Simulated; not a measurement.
# Bands by layer and vacuum level of trilayer ScCl, part 2 of 3

How far below the vacuum do the levels of trilayer ScCl lie, and where along the normal do they sit?

DFT, PBEsol, plane-wave PAW, default files, scalar-relativistic.

So far, work function, upper face (eV): step 3 (relaxation) 4.54.

## 4. Layer-resolved bands, DOS and potential

This is the main run. States are solved along the surface zone's path and weighed by where they lie along the normal, since photoemission sees the top layers.

input.yaml reads:

```yaml
crystal:
  lattice:
    - [3.4030840191, 0.0, 0.0]
    - [-1.7015420095, 2.9471572117, 0.0]
    - [0.0, 0.0, 38.6080786666]
  atoms:
    - { symbol: Cl, position: [0.6666666667, 0.3333333333, 0.7957194661] }
    - { symbol: Sc, position: [0.3333333333, 0.6666666667, 0.7540775898] }
    - { symbol: Sc, position: [0.0, 0.0, 0.6891095824] }
    - { symbol: Cl, position: [0.6666666667, 0.3333333333, 0.6478108021] }
    - { symbol: Cl, position: [0.0, 0.0, 0.5737993187] }
    - { symbol: Sc, position: [0.6666666667, 0.3333333333, 0.5324564477] }
    - { symbol: Sc, position: [0.3333333333, 0.6666666667, 0.4675435523] }
    - { symbol: Cl, position: [0.0, 0.0, 0.4262006813] }
    - { symbol: Cl, position: [0.3333333333, 0.6666666667, 0.3521891979] }
    - { symbol: Sc, position: [0.0, 0.0, 0.3108904176] }
    - { symbol: Sc, position: [0.6666666667, 0.3333333333, 0.2459224102] }
    - { symbol: Cl, position: [0.3333333333, 0.6666666667, 0.2042805339] }
kpoints:
  mp_grid: { grid: [12, 12, 1] }
scf:
  occupations: { method: fermi_dirac, width: 0.02 }
  n_extra_bands: 15
hamiltonian:
  xc: pbesol
  pseudopotentials: { kind: paw }
output:
  forces: true
  write_potential: true
  volumetric_format: []
  efg: { contact_densities: true }
  dos:
    projected: true
    de: 0.05
    e_range: [-30, 12]
    method: { smearing: { sigma: 0.12, scheme: gaussian } }
  eigenstates:
    kpoints:
      - [0.33333333, 0.33333333, 0.0]
      - [0.3125, 0.3125, 0.0]
      - [0.29166667, 0.29166667, 0.0]
      - [0.27083333, 0.27083333, 0.0]
      - [0.25, 0.25, 0.0]
      - [0.22916667, 0.22916667, 0.0]
      # [... 30 more points ...]
      - [0.375, 0.25, 0.0]
      - [0.35416667, 0.29166667, 0.0]
    e_range: [-8.0, 6.0]
    unfold:
      supercell_matrix: [[1, 0, 0], [0, 1, 0], [0, 0, 1]]
      layers:
        axis: 3
        edges: [0.100676, 0.278406, 0.425873, 0.574127, 0.721593, 0.899323]
```

On the command line:

```bash
> dft run input.yaml --threads 4 --pin off --max-ram 12288MiB --backend cpu --events-out ev --progress --plain --runs-dir out
```

Numbers of over 12 decimals in the logs are rounded to 6 here.

Log:

```text
[...]
Crystal: 12 atoms, lattice volume = 387.217 Å³
Basis set: ecut = 420 eV, 7581 PW (Γ), exchange–correlation on 48×48×540 points (8 copies of the dense FFT grid, shifted against one another)
Bands: 69, of which v1, the nominal top of the filled ones, is band 54 counted from 1 (53 counted from 0)
Symmetry: 12 space group operations
[...]
k-points: 19 of 144
[...]
SCF iter   1: F=—  HF=-19050.185806 eV  |F-HF|=—  |Δ(HF+E_count)|=         —  Δρ=6.14e-3  dr2=3.85e0  ethr=1.77e-3  ⟨swp⟩=7.4  Hψ=5228  notcnv=0  defer=27
[...]
SCF iter  12: F=-19050.155179 eV  HF=-19050.155178 eV  |F-HF|=9.43e-8  |Δ(HF+E_count)|=   2.57e-7  Δρ=2.34e-6  dr2=2.49e-8  ethr=9.26e-11  ⟨swp⟩=19.0  Hψ=9399  notcnv=0
SCF 1 converged in 12 iterations: F = -19050.155179 eV  dr2 = 2.49e-8
[...]
NSCF: frozen V_eff on 38 k-points
WARN: The input density's exchange-correlation potential varies sharply where the density is thin. Do not read a vacuum level from v_tot or v_xc, or from such a field of the output density. On a cell that repeats whose density bears no net charge and no dipole along the vacuum's axis use v_es (v_loc + v_h of the components); under efield.dipole_correction with no amplitude use v_es + v_field, which holds any external [...]
SCF converged after 12 iterations
Free energy (F): -19050.155179 eV
[...]
Internal energy: -19050.106397 eV  (E = F + TS)
E sigma→0 (E₀):  -19050.130788 eV
Entropy (-TS):   -0.048781 eV (-4.065 meV/atom)
Fermi energy:    4.035749 eV
[...]
--- Forces (eV/Å), atoms counted from 1 ---
  atom   1  Cl     0.00000000    -0.00000000     0.07255405
  atom   2  Sc    -0.00000000    -0.00000000     0.05200307
  atom   3  Sc    -0.00000000     0.00000000     0.02634860
  atom   4  Cl    -0.00000000    -0.00000000    -0.00927765
  atom   5  Cl     0.00000000    -0.00000000     0.01271035
  atom   6  Sc     0.00000000    -0.00000000    -0.01458809
  atom   7  Sc    -0.00000000     0.00000000     0.01458809
  atom   8  Cl    -0.00000000     0.00000000    -0.01271035
  atom   9  Cl     0.00000000     0.00000000     0.00927765
  atom  10  Sc     0.00000000    -0.00000000    -0.02634860
  atom  11  Sc     0.00000000     0.00000000    -0.05200307
  atom  12  Cl    -0.00000000     0.00000000    -0.07255405
  max |Σ_I F_I| component: 1.27e-17 eV/Å
--- PAW observables at the nuclei: V_zz in 10²¹ V/m², potentials from the cell's mean, atoms counted from 1 ---
  atom   1  Cl V_zz =    +0.783502   η = 0.0000   by run symmetry: allowed
            electrostatic potential = -1771.470766 V   contact ρ = 24017.742075 e/Å³
  atom   2  Sc V_zz =    -1.828021   η = 0.0000   by run symmetry: allowed
            electrostatic potential = -2362.987005 V   contact ρ = 48427.211277 e/Å³
  atom   3  Sc V_zz =    -1.767233   η = 0.0000   by run symmetry: allowed
            electrostatic potential = -2363.004835 V   contact ρ = 48427.117344 e/Å³
  atom   4  Cl V_zz =    +0.754032   η = 0.0000   by run symmetry: allowed
            electrostatic potential = -1771.413299 V   contact ρ = 24017.941502 e/Å³
  atom   5  Cl V_zz =    +0.710979   η = 0.0000   by run symmetry: allowed
            electrostatic potential = -1771.420244 V   contact ρ = 24017.939518 e/Å³
  atom   6  Sc V_zz =    -1.786408   η = 0.0000   by run symmetry: allowed
            electrostatic potential = -2363.001667 V   contact ρ = 48427.172635 e/Å³
  atom   7  Sc V_zz =    -1.786408   η = 0.0000   by run symmetry: allowed
            electrostatic potential = -2363.001667 V   contact ρ = 48427.172635 e/Å³
  atom   8  Cl V_zz =    +0.710979   η = 0.0000   by run symmetry: allowed
            electrostatic potential = -1771.420244 V   contact ρ = 24017.939518 e/Å³
  atom   9  Cl V_zz =    +0.754032   η = 0.0000   by run symmetry: allowed
            electrostatic potential = -1771.413299 V   contact ρ = 24017.941502 e/Å³
  atom  10  Sc V_zz =    -1.767233   η = 0.0000   by run symmetry: allowed
            electrostatic potential = -2363.004835 V   contact ρ = 48427.117344 e/Å³
  atom  11  Sc V_zz =    -1.828021   η = 0.0000   by run symmetry: allowed
            electrostatic potential = -2362.987005 V   contact ρ = 48427.211277 e/Å³
  atom  12  Cl V_zz =    +0.783502   η = 0.0000   by run symmetry: allowed
            electrostatic potential = -1771.470766 V   contact ρ = 24017.742075 e/Å³
--- Band table (eV; the first three rows and the last of 19) ---
  k-point 0: bands = [... 50 lower, 2.3424, 4.0049, 4.1375, 4.2894, 5.5402, 5.5402, 5.5537, 5.5537, ... 11 higher]
  k-point 1: bands = [... 50 lower, 2.3905, 4.0393, 4.1309, 4.2352, 5.3632, 5.3782, 5.3904, 5.5626, ... 11 higher]
  k-point 2: bands = [... 50 lower, 2.4733, 4.0804, 4.0941, 4.1121, 4.9941, 5.0110, 5.0266, 5.6479, ... 11 higher]
  k-point 18: bands = [... 50 lower, 3.6580, 3.9942, 3.9942, 3.9971, 3.9971, 4.0010, 4.0013, 6.1854, ... 11 higher]
```

It took 16 s on 4 threads of Intel Xeon Platinum 8375C at 2.90GHz (Ice Lake), shared host; peak memory 1.5 GiB.

This step gave:

```yaml
free_energy: -19050.1552 eV
energy_at_zero_smearing: -19050.1308 eV
smearing_term_ts: 0.04878 eV
fermi_energy: 4.036 eV
zero_of_energy: Fermi level
share_of_occupied_states_in_no_projected_shell: 0.0104 of the occupied states in the window
dos_at_the_fermi_level: 26.93 states/eV/cell
work_function_upper_face: 4.527 eV
work_function_lower_face: 4.527 eV
```

A(k,E), total over k along the path and E. Zero: Fermi level.

Ten even steps from '0' (0.2 eV⁻¹) to '9' (15.0 eV⁻¹), each cell a mean:
```
123467888777777654332111112321
000001123467776543321100122100
000000012311111232112222210000
000112321111111112321100000000
555554333222222233334443344555
443211100000000000112345555444
001221000000000000002222111100
000012221000000011221000000000
000000012222222221100000000000
000000000001111000000000000000
000000000000000000000000000000
000000000000000000000000000000
000000000123442110000000000000
000000135689999755432211100000
111235544641113542345555542111
556775445310001255333445578665
345544663222222235643332234543
964345422222222222442100001268
445442112211111122235422234544
000000000011111000001244432100
000000000000000000000000000000
000000000000000000000000000000
```
Columns: k along the path (Å⁻¹) from 0 to 2.91; rows upwards: E (eV) from -7.7 to 2.01.

A(k,E), top over k along the path and E. Zero: Fermi level.

Ten even steps from '0' (0.02 eV⁻¹) to '9' (2.60 eV⁻¹), each cell a mean:
```
123457887766766654321111111321
000001122467776543321100122100
000000012311111232112222210000
000012321101110112321100000000
555554332222222222334433344555
443211100000000000112245555444
001221000000000000002221111000
000012221000000001221000000000
000000012222222221100000000000
000000000001111000000000000000
000000000000000000000000000000
000000000000000000000000000000
000000000124653210000000000000
000000145688789755442211100000
111124533531012531234555542111
567984235200000144223455579865
566445984211011137864322222565
864345323444444543352100001258
234321000011111000014543345532
000000000000000000000123321000
000000000000000000000000000000
000000000000000000000000000000
```
Columns: k along the path (Å⁻¹) from 0 to 2.91; rows upwards: E (eV) from -7.7 to 2.01.

A(k,E), middle over k along the path and E. Zero: Fermi level.

Ten even steps from '_' (0.04 eV⁻¹) to '@' (4.06 eV⁻¹), each cell a mean:
```
::::--++##%%@@@@@@%%%%%%%%%%####**++==--::..........::----::
________......::--++##%%%%%%%%**++====--::........::--..____
______________..----::........----::....::--------::________
..........::----::................------..........______....
**********++==--------::::::::--------==++++========++******
++++==::........__________________......::--++**********++++
......----..__________________________..::----::::..........
________..::--::....____________..::::--::__________________
______________..::::::::::::::::::::..______________________
______________________........______________________________
____________________________________________________________
____________________________________________________________
____________________..::--::....____________________________
____________..::--==**########++==----::........____________
........::--==----==--......::==--::::----========--::......
----====++==----==::..______....====::::::::------======----
..::----::::----::..............::----::::::::::::::--==::..
**==::::::----..__________________..::::..____________..==**
----------::..........______..........::--::........::------
____________________..........__________..::--------::..____
____________________________________________________________
____________________________________________________________
```
Columns: k along the path (Å⁻¹) from 0 to 2.91; rows upwards: E (eV) from -7.7 to 2.01.

Peaks of A(k,E) at the labelled points: for each region the eleven nearest the zero at most, each over 6 % of that point's highest, and the highest may be left out; weight and spread sum the levels within three half widths or 0.3 eV, so near peaks share levels. Peaks of the spectral function, the first 40 of 54 rows:

```
point  weight on  E (eV)  A (1/eV)  weight near the peak  rms spread of levels (eV)
    K      total    -5.8     18.45                    12                      0.163
    K      total   -4.82     12.37                     6                      0.045
    K      total   -0.36     8.654                     9                       0.16
    K      total   -0.04     13.89                     9                       0.16
    K        top   -5.84     2.632                 1.999                      0.147
    K        top   -5.56     2.667                 1.999                      0.147
    K        top   -4.88     2.252                 1.001                      0.019
    K        top   -0.36     1.438                   1.5                      0.161
    K        top   -0.04     2.313                   1.5                      0.161
    K     middle   -5.78     3.796                 2.272                      0.144
    K     middle    -4.8     2.345                 1.071                      0.018
    K     middle   -0.36     2.832                 2.958                       0.16
    K     middle   -0.04     4.571                 2.958                       0.16
    Γ      total    -6.5     4.123                     2                      0.055
    Γ      total   -5.86     4.873                     2                      0.011
    Γ      total   -5.36      3.64                     2                        0.1
    Γ      total    -3.8     22.17                    12                      0.063
    Γ      total   -1.92     4.028                     3                      0.157
    Γ      total     0.1     4.722                     3                      0.116
    Γ      total    1.54     18.73                     9                      0.044
    Γ        top   -5.86     1.951                 0.909                      0.011
    Γ        top   -3.76     4.231                     2                      0.016
    Γ        top   -1.92     0.788                 0.509                      0.137
    Γ        top     0.1     0.878                 0.505                        0.1
    Γ        top    1.54     3.108                  1.48                      0.041
    Γ     middle   -6.52     1.014                 0.514                      0.054
    Γ     middle   -5.22     0.931                  0.55                        0.1
    Γ     middle   -3.84      4.55                 2.451                      0.059
    Γ     middle   -2.06     1.075                 0.876                      0.191
    Γ     middle    -1.7     1.149                 0.876                      0.191
    Γ     middle       0      1.15                 0.884                       0.14
    Γ     middle    0.24     1.372                 0.884                       0.14
    Γ     middle    1.54      5.82                 2.835                      0.048
    M      total   -6.48     9.921                     6                      0.101
    M      total   -4.96      8.01                     8                      0.254
    M      total   -4.78     8.165                     8                      0.254
    M      total   -4.32      10.5                     7                      0.171
    M      total   -0.54     7.795                     9                      0.195
    M      total   -0.18     12.18                     9                      0.195
    M      total    0.98     6.556                     3                       0.03
```

The DOS has structure finer than the step of the table below, so its rows give means over 2 eV, whole bins alone (the curve runs from -30.0 to 1.73 eV). Peaks (eV: height): total -28.0: 107, -16.5: 24.9, -4.8: 22.0, -0.1: 27.5; Cl 3p -6.2: 13.4, -4.8: 19.0; Sc 3d -0.1: 23.1, 1.6: 12.1; Sc 4s -16.8: 0.970, -5.3: 1.03, -1.5: 2.01, -0.1: 1.26; Sc 4p* -4.8: 0.290, -0.1: 1.95.

* holds the states left over by the projection beside any projected weight of its own. Table of DOS by E, zero at the Fermi level; means over each step; values in states/eV/cell:

```
E (eV)  total   Cl 3p    Sc 3d   Sc 4s   Sc 4p*   Cl 3s  Sc 3p
   -28   18.0  0.0723   0.0384  0.0429        0  0.0342   17.8
   -26      0       0        0       0        0       0      0
   -24      0       0        0       0        0       0      0
   -22      0       0        0       0        0       0      0
   -20      0       0        0       0        0       0      0
   -18  0.285  9.6e-4  0.00374  0.0380  0.00268   0.239      0
   -16   5.72  0.0248    0.229   0.255   0.0484    5.15      0
   -14      0       0        0       0        0       0      0
   -12      0       0        0       0        0       0      0
   -10      0       0        0       0        0       0      0
    -8      0  2.3e-5        0       0        0       0      0
    -6   9.36    7.97    0.703   0.500    0.103  0.0886      0
    -4   8.64    7.57    0.812   0.114   0.0902  0.0552      0
    -2   1.51   0.294    0.366   0.719    0.109  0.0251      0
     0   7.30   0.347     5.90   0.544    0.482  0.0224      0
```

Simulated valence spectra by photon energy, shown to 13 eV, since a deeper line would dwarf them at some energies; the 100 % can be that line's tail at the edge; this run's widths, added to any smearing of the DOS itself: Gaussian 0.6 eV, Lorentzian 0.05 eV. The intensity by binding energy, zero at the Fermi level; values in % of the maximum within 13 eV:

```
binding energy (eV)  21.2 eV   60 eV  600 eV  1486.7 eV  5414.7 eV
               -1.0    0.382   0.718   0.191      0.154      0.185
               -0.5     4.99    10.3    1.91       1.22       1.18
                0.0     42.5    87.9    16.0       10.0       9.71
                0.5     32.5    66.0    13.4       9.69       12.7
                1.0     15.8    29.3    9.41       9.78       19.1
                1.5     9.22    13.6    8.65       10.9       22.9
                2.0     2.56    3.05    3.12       4.16       8.84
                2.5    0.575   0.580   0.598      0.684       1.09
                3.0    0.888   0.715   0.851      0.844      0.863
                3.5     9.55    7.03    9.11       8.74       7.79
                4.0     50.9    35.0    49.2       47.8       42.8
                4.5     86.4    55.0    85.9       85.7       81.3
                5.0     98.0    67.6    98.0       97.9       99.0
                5.5     64.9    44.8    65.6       66.1       69.3
                6.0     60.5    39.6    60.7       60.6       59.7
                6.5     38.0    21.3    38.9       39.7       38.8
                7.0     4.49    2.28    4.69       4.88       4.87
                7.5    0.537   0.341   0.566      0.587      0.625
                8.0    0.279   0.193   0.304      0.321      0.366
                8.5    0.185   0.134   0.211      0.229      0.281
                9.0    0.134   0.102   0.163      0.182      0.241
                9.5    0.102  0.0817   0.135      0.156      0.224
               10.0   0.0809  0.0687   0.117      0.142      0.220
               10.5   0.0659  0.0600   0.107      0.135      0.227
               11.0   0.0548  0.0543   0.102      0.135      0.243
               11.5        -  0.0510   0.101      0.141      0.271
               12.0        -  0.0499   0.105      0.152      0.313
               12.5        -  0.0509   0.113      0.172      0.374
```

Maxima picked by a test of local sharpness, so broad peaks and shoulders can be missing; peaks within 0.45 eV of a curve's cut are left out. Valence peaks, by row:

```
photon energy (eV)  binding energy (eV)  height (% of the maximum within 13 eV)  main shell  its share (%)
              21.2                  6.1                                   61.94       Cl 3p          90.94
              21.2                  4.9                                     100       Cl 3p          90.26
              21.2                 0.15                                   48.43       Sc 3d          94.84
                60                   28                                   98.23       Sc 3p          97.67
                60                 16.5                                   50.83       Cl 3s          83.43
                60                    6                                   39.73       Cl 3p          69.21
                60                 4.95                                   68.05       Cl 3p           68.2
                60                 0.15                                     100       Sc 3d          98.32
               600                   28                                   918.7       Sc 3p          99.73
               600                 16.5                                   130.2       Cl 3s           98.1
               600                  6.1                                   62.29       Cl 3p             95
               600                  4.9                                     100       Cl 3p          93.87
               600                 0.15                                   18.37       Sc 3d          78.59
              1487                   28                                    1125       Sc 3p           99.7
              1487                 16.5                                   255.4       Cl 3s          98.91
              1487                  6.1                                   62.44       Cl 3p          94.32
              1487                  4.9                                     100       Cl 3p          92.46
              1487                  1.4                                   11.22       Sc 4s          45.85
              1487                  0.2                                   11.75       Sc 3d          54.81
              5415                   28                                    1281       Sc 3p          99.44
              5415                 16.5                                   710.3       Cl 3s           99.1
              5415                  6.1                                   60.96       Cl 3p          85.96
              5415                  4.9                                     100       Cl 3p          81.82
              5415                  1.4                                   23.54       Sc 4s          71.93
```

[end of part 2 of 3]

[Logs are printed without paths, hosts, clocks, repeated set-up lines and the standing remarks that a program may print on its own settings, such as how far it seeks lower states.]

[Hosts, paths, dates, database ids (printed as entryN), source tags and the programs' standing remarks are cut or masked in the printed files.]

[Maps of the electrostatic potential energy from the program leave out the sawtooth potential of an applied field or a dipole correction, so their vacuum need not be flat; work functions include it.]
